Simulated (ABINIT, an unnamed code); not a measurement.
# A GW chain in ABINIT: BiTeI (P3m1), part 3 of 3

How does a plane-wave GW calculation on BiTeI (P3m1) run from the first input to the gap?

ABINIT 10.8.3; LDA and many-body steps on it, plane waves. Known limits of the many-body steps: not at the basis limit; exchange with frozen shells missing; no spin-orbit coupling; coarse k mesh.

So far. Step 3 (Bands along the symmetry lines): The gap is 1.080 eV, −0.038 eV from the run before at this level. Step 4 (Empty states on the mesh, 3×3×2 mesh, 808 bands): On this mesh the gap is 1.118 eV.

**5. Screening, 3×3×2 mesh, 736 bands, screening to 272.1 eV**

The RPA dielectric matrix is built and inverted for each q.

This step: RPA screening on LDA, plane waves, norm-conserving pseudopotentials.

run.abi

```
acell 3*1.0 Angstrom
rprim 
  4.339000001720 -0.000000000399 0.000000000000
  -2.169500000514 3.757684228710 0.000000000000
  0.000000000000 0.000000000000 6.854000000000
ntypat 3
znucl 83 52 53
natom 3
typat 1 2 3
xred 
  -0.000000000000 -0.000000000000 0.921045105949
  0.666666666667 0.333333333333 0.674954292903
  0.333333333333 0.666666666667 0.223300591148
pp_dirpath "pseudos"
pseudos "Bi.upf, Te.upf, I.upf"
ecut 34
ngkpt 3 3 2
nshiftk 1
shiftk 0 0 0
kptopt 1
chksymbreak 0
istwfk *1
occopt 1
irdwfk 1
optdriver 3
nband 736
ecuteps 10
inclvkb 2
awtr 1
symchi 1
indata_prefix "in"
outdata_prefix "out"
tmpdata_prefix "tmp"
```

Command:

```sh
$ OMP_NUM_THREADS=1 mpirun -n 8 abinit run.abi > log
```

Numbers of over 12 decimals in the logs are rounded to 6 here.

The log of the run:

```text
.Version 10.8.3 of ABINIT. v10.8.2 released Aug 2026.

 Symmetries : space group P3 m 1 (#156); Bravais hP (primitive hexag.)
[... echo of the input left out ...]
== DATASET  1 ==================================================================
-   mpi_nproc: 8, omp_nthreads: 1 (-1 if OMP is not activated)

--- !DatasetInfo
iteration_state: {dtset: 1, }
dimensions: {natom: 3, nkpt: 6, mband: 736, nsppol: 1, nspinor: 1, nspden: 1, mpw: 7173, }
cutoff_energies: {ecut:  34.0, pawecutdg:  -1.0, }
electrons: {nelect:   3.80000000E+01, charge:   0.00000000E+00, occopt:   1.00000000E+00, tsmear:   1.00000000E-02, }

 SCREENING: Calculation of the susceptibility and dielectric matrices

 Based on a program developped by R.W. Godby, V. Olevano, G. Onida, and L. Reining.
 Incorporated in ABINIT by V. Olevano, G.-M. Rignanese, and M. Torrent.
.Using double precision arithmetic ; gwpc =  8

[... cell and pseudopotentials left out ...]
--------------------------------------------------------------------------------

 ==== K-mesh for the wavefunctions ====
 Number of points in the irreducible wedge :     6
[... list of points left out ...]
 Together with  6 symmetry operations and time-reversal symmetry
 yields    18 points in the full Brillouin Zone.

 ==== Q-mesh for the screening function ====
 Number of points in the irreducible wedge :     6
[... list of points left out ...]
 Together with  6 symmetry operations and time-reversal symmetry
 yields    18 points in the full Brillouin Zone.

 setmesh: FFT mesh size selected  =    30x   30x   54
          total number of points  =        48600

 vcoul_init : cutoff-mode = AUXILIARY_FUNCTION
 q-points for optical limit:   1
     1)      0.000010    0.000020    0.000030

- screening: taking advantage of time-reversal symmetry
- Maximum band index for partially occupied states nbvw = 19
- Remaining bands to be divided among processors   nbcw = 717
- Number of bands treated by each node ~89

 Number of electrons calculated from density =   38.0000; Expected =   38.0000
 average of density, n =  0.050389
 r_s =    1.6795
 omega_plasma =   21.6532 [eV]

 calculating chi0 at frequencies [eV] :
  1    0.000000E+00    0.000000E+00
  2    0.000000E+00    2.165320E+01

--------------------------------------------------------------------------------
  q-point number  1        q = ( 0.000000, 0.000000, 0.000000) [r.l.u.]
--------------------------------------------------------------------------------
[... chi0 elements left out ...]
 For q-point:  0.000010 0.000020 0.000030
  dielectric constant =  15.6427
  dielectric constant without local fields =  18.9674

  Average fulfillment of the sum rule on Im[epsilon] for q-point    1 :    154.56  [%]
[... wings left out ...]
  q-point number  2        q = ( 0.333333, 0.000000, 0.000000) [r.l.u.]
--------------------------------------------------------------------------------
[... chi0 elements left out ...]
  Average fulfillment of the sum rule on Im[epsilon] for q-point    2 :    162.71  [%]

 [... 4 further q-points ...]
```

Numbers from this step:

```
ε∞ with local fields, on this mesh, along the program's q direction : 15.64
the same without local fields                                       : 18.97
plasma frequency                                                    : 21.65 eV
plane waves in the screening matrix                                 : 1117
```

Local fields lower ε∞ by 18 %. On a Γ-centred mesh this coarse the value itself is usually too large, while a short band sum pulls it down.

**6. Self-energy, 3×3×2 mesh, 736 bands, screening to 272.1 eV**

The self-energy is evaluated for the states that the input lists, and the levels follow from it, in one-shot runs by the linearised quasiparticle equation.

This step: G0W0 on LDA, plane waves, norm-conserving pseudopotentials.

Edit run.abi of step 5 so:

```diff
@@ -24,8 +24,17 @@
 irdwfk 1
-optdriver 3
+optdriver 4
 nband 736
+gwcalctyp 0
+ecutsigx 34
+symsigma 1
+nkptgw 2
+kptgw 
+  0.0000000000 0.0000000000 0.5000000000
+  0.0000000000 0.0000000000 0.0000000000
+bdgw 
+  17 22
+  17 22
 ecuteps 10
-inclvkb 2
-awtr 1
-symchi 1
+irdscr 1
+ppmodel 1
 indata_prefix "in"
```

The log of the run:

```text
.Version 10.8.3 of ABINIT. v10.8.2 released Aug 2026.

 Symmetries : space group P3 m 1 (#156); Bravais hP (primitive hexag.)
[... echo of the input left out ...]
== DATASET  1 ==================================================================
-   mpi_nproc: 8, omp_nthreads: 1 (-1 if OMP is not activated)

--- !DatasetInfo
iteration_state: {dtset: 1, }
dimensions: {natom: 3, nkpt: 6, mband: 736, nsppol: 1, nspinor: 1, nspden: 1, mpw: 7173, }
cutoff_energies: {ecut:  34.0, pawecutdg:  -1.0, }
electrons: {nelect:   3.80000000E+01, charge:   0.00000000E+00, occopt:   1.00000000E+00, tsmear:   1.00000000E-02, }

 SIGMA: Calculation of the GW corrections

 Based on a program developped by R.W. Godby, V. Olevano, G. Onida, and L. Reining.
 Incorporated in ABINIT by V. Olevano, G.-M. Rignanese, and M. Torrent.
.Using double precision arithmetic ; gwpc =  8

[... cell and pseudopotentials left out ...]
--------------------------------------------------------------------------------

 ==== K-mesh for the wavefunctions ====
 Number of points in the irreducible wedge :     6
[... list of points left out ...]
 Together with  6 symmetry operations and time-reversal symmetry
 yields    18 points in the full Brillouin Zone.

 ==== Q-mesh for screening function ====
 Number of points in the irreducible wedge :     6
[... list of points left out ...]
 Together with  6 symmetry operations and time-reversal symmetry
 yields    18 points in the full Brillouin Zone.

 vcoul_init : cutoff-mode = AUXILIARY_FUNCTION
 q-points for optical limit:   1
     1)      0.000010    0.000020    0.000030
 setmesh: FFT mesh size selected  =    40x   40x   72
          total number of points  =       115200

 Number of electrons calculated from density =   38.0000; Expected =   38.0000
 average of density, n =  0.050389
 r_s =    1.6795
 omega_plasma =   21.6532 [eV]

 === KS Band Gaps ===
  >>>> For spin  1
   Minimum direct gap =   1.1181 [eV], located at k-point      :   0.0000  0.0000  0.5000
   Fundamental gap    =   1.1181 [eV], Top of valence bands at :   0.0000  0.0000  0.5000
                                       Bottom of conduction at :   0.0000  0.0000  0.5000
 SIGMA fundamental parameters:
 PLASMON POLE MODEL  1
 number of plane-waves for SigmaX                 7173
 number of plane-waves for SigmaC and W           1117
 number of plane-waves for wavefunctions          7173
 number of bands                                   736
 number of independent spin polarizations            1
 number of spinorial components                      1
 number of k-points in IBZ                           6
 number of q-points in IBZ                           6
 number of symmetry operations                       6
 number of k-points in BZ                           18
 number of q-points in BZ                           18
 number of frequencies for dSigma/dE                 9
 frequency step for dSigma/dE [eV]                0.25
 number of omega for Sigma on real axis              0
 max omega for Sigma on real axis  [eV]           0.00
 zcut for avoiding poles [eV]                     0.10

 EPSILON^-1 parameters (SCR file):
 dimension of the eps^-1 matrix on file           1117
 dimension of the eps^-1 matrix used              1117
 number of plane-waves for wavefunctions          7173
 number of bands                                   736
 number of q-points in IBZ                           6
 number of frequencies                               2
 number of real frequencies                          1
 number of imag frequencies                          1

 matrix elements of self-energy operator (all in [eV])

 Perturbative Calculation

--- !SelfEnergy_ee
iteration_state: {dtset: 1, }
kpoint     : [   0.000,    0.000,    0.500, ]
spin       : 1
KS_gap     :    1.118
QP_gap     :    1.587
Delta_QP_KS:    0.469
data: !SigmaeeData |
     Band     E0 <VxcDFT>   SigX SigC(E0)      Z dSigC/dE  Sig(E)    E-E0       E
       17   2.320 -11.982 -14.297   1.336   0.778  -0.286 -12.744  -0.762   1.558
       18   2.320 -11.982 -14.297   1.336   0.778  -0.286 -12.744  -0.762   1.558
       19   2.933 -12.013 -13.441   0.628   0.783  -0.278 -12.640  -0.627   2.306
       20   4.051 -10.935  -7.905  -3.230   0.793  -0.261 -11.093  -0.158   3.893
       21   4.757 -11.357  -8.547  -3.096   0.789  -0.268 -11.583  -0.225   4.532
       22   4.757 -11.357  -8.547  -3.096   0.789  -0.268 -11.583  -0.225   4.532

--- !SelfEnergy_ee
iteration_state: {dtset: 1, }
kpoint     : [   0.000,    0.000,    0.000, ]
spin       : 1
KS_gap     :    2.321
QP_gap     :    2.956
Delta_QP_KS:    0.635
data: !SigmaeeData |
     Band     E0 <VxcDFT>   SigX SigC(E0)      Z dSigC/dE  Sig(E)    E-E0       E
       17   2.097 -11.947 -14.353   1.389   0.778  -0.286 -12.738  -0.791   1.306
       18   2.097 -11.947 -14.353   1.389   0.778  -0.286 -12.738  -0.791   1.306
       19   2.183 -11.735 -13.832   1.131   0.780  -0.282 -12.488  -0.753   1.430
       20   4.503 -10.960  -7.843  -3.267   0.788  -0.268 -11.078  -0.118   4.385
       21   5.048 -11.603  -8.733  -3.171   0.786  -0.272 -11.840  -0.237   4.811
       22   5.048 -11.603  -8.733  -3.171   0.786  -0.272 -11.840  -0.237   4.811

== END DATASET(S) ==============================================================
================================================================================

 -outvars: echo values of variables after computation  --------
           etotal      0.0000000000E+00
            nband         736
             nkpt           6
          spgroup         156
 [... the other variables as echoed above ...]

 Calculation completed.
```

Numbers from this step:

| Item | Value |
| --- | --- |
| G0W0 gap on the points computed | 1.587 eV |
| starting gap on the mesh | 1.118 eV |
| k of the valence top | 0, 0, 0.5 |
| k of the conduction bottom | 0, 0, 0.5 |
| Z at the valence top | 0.783 |
| Z at the conduction bottom | 0.793 |
| least direct G0W0 gap on the computed points | 1.587 eV |

The gap on the mesh goes from 1.12 eV to 1.59 eV, a correction of +0.47 eV.

Limits: finite bands, cutoff and mesh; exchange with frozen shells missing; no spin-orbit coupling; coarse k mesh. v1 is the top filled band, c1 the lowest empty one. The levels before and after the correction (eV, zero at the valence-band top of each column):

|  | conduction bottom | valence top |
| --- | --- | --- |
| Kohn-Sham | 1.12 | 0.00 |
| G0W0 | 1.59 | 0.00 |

|  | level | energy (eV) |
| --- | --- | --- |
| Kohn-Sham | (0 0 0.5) v3-v2 | -0.613 |
| Kohn-Sham | (0 0 0.5) v1 | 0.000 |
| Kohn-Sham | (0 0 0.5) c1 | 1.118 |
| Kohn-Sham | (0 0 0.5) c2-c3 | 1.824 |
| G0W0 | (0 0 0.5) v3-v2 | -0.748 |
| G0W0 | (0 0 0.5) v1 | 0.000 |
| G0W0 | (0 0 0.5) c1 | 1.587 |
| G0W0 | (0 0 0.5) c2-c3 | 2.226 |

**8. Outcome**

```
LDA gap                              : 1.08 eV, indirect (only 38 meV under the direct gap)
G0W0 gap on the mesh                 : 1.59 eV
G0W0 gap over the zone (rigid shift) : 1.55 eV
GW settings                          : 3×3×2 mesh, 736 bands, screening to 272.1 eV, Godby-Needs plasmon pole
known limits                         : not at the basis limit; exchange with frozen shells missing; no spin-orbit coupling; coarse k mesh
```

In words: G0W0 moves the gap on the mesh from 1.12 eV to 1.59 eV (+0.47 eV), with Z of 0.78 and 0.79 at the edges. The mesh misses the band edges by 0.04 eV in all; a rigid shift gives 1.55 eV for the zone. Local fields lower the RPA ε∞ on this mesh from 18.97 to 15.64; a Γ-centred mesh this coarse tends to raise both, most where the direct gap is narrow, while a short band sum lowers them. Only 2 of the mesh's irreducible points were corrected, so a valley elsewhere could overtake. Against experiment, by G0W0@LDA: the gap of 1.55 eV lies +1.17 eV from the measured 0.38 eV (optical, 2012). An exciton line or allowed optical edge lies below the quasiparticle gap by the binding energy; a forbidden edge can push the onset above it. The calculation has static nuclei and no excitons; a measured gap holds zero-point and thermal motion, which mostly lowers it. A miss this large is more than these effects usually give: tightly bound excitons can cover part of it, absorption edges can read low, one-shot GW can overshoot, and the runs shown don't tell these apart. Bands and cutoff are finite, so the gap is not at the basis limit. The miss can reach some tenths of an eV and take either sign; the mesh is an error of its own. In the G0W0 run levels were corrected at 2 k points alone, so a gap called «on the mesh» is the least over those, and an edge elsewhere would be missed. The 3×3×2 mesh is coarse for this cell, which bears on the long-range parts of exchange and screening. Where an edge is built on 6p states of lead, bismuth or thallium, scalar-relativistic gaps usually stand too wide, by a few tenths to over one eV. The norm-conserving file of at least one element keeps a d shell over frozen s and p shells of the same row. Exchange with those shells is missing from the self-energy, an error of 0.3 to 0.9 eV in cases checked, whose sign depends on which edge lies on those atoms. The many-body steps are scalar-relativistic: spin-orbit coupling is not in them.

[Paths, hosts, dates, memory and timing lines, banners, echoed tables and standing remarks are left out of the program output.]

[Logs are printed without paths, hosts, clocks, repeated set-up lines and the standing remarks that a program may print on its own settings, such as how far it seeks lower states.]

[Runs of the session that timed out or met a known fault of the program may be left out.]

[Hosts, paths, dates, database ids (printed as entryN), source tags and the programs' standing remarks are cut or masked in the printed files.]

[G0W0 gaps are taken among the corrected bands and points alone; a level outside them can change the order at an edge.]

[Where the unnamed code stands beside ABINIT at settings called matched, ABINIT's density can come from a denser mesh and the files from another edition; pairs whose starting gaps differed by over 0.03 eV were left out, so agreement reads better than it is.]
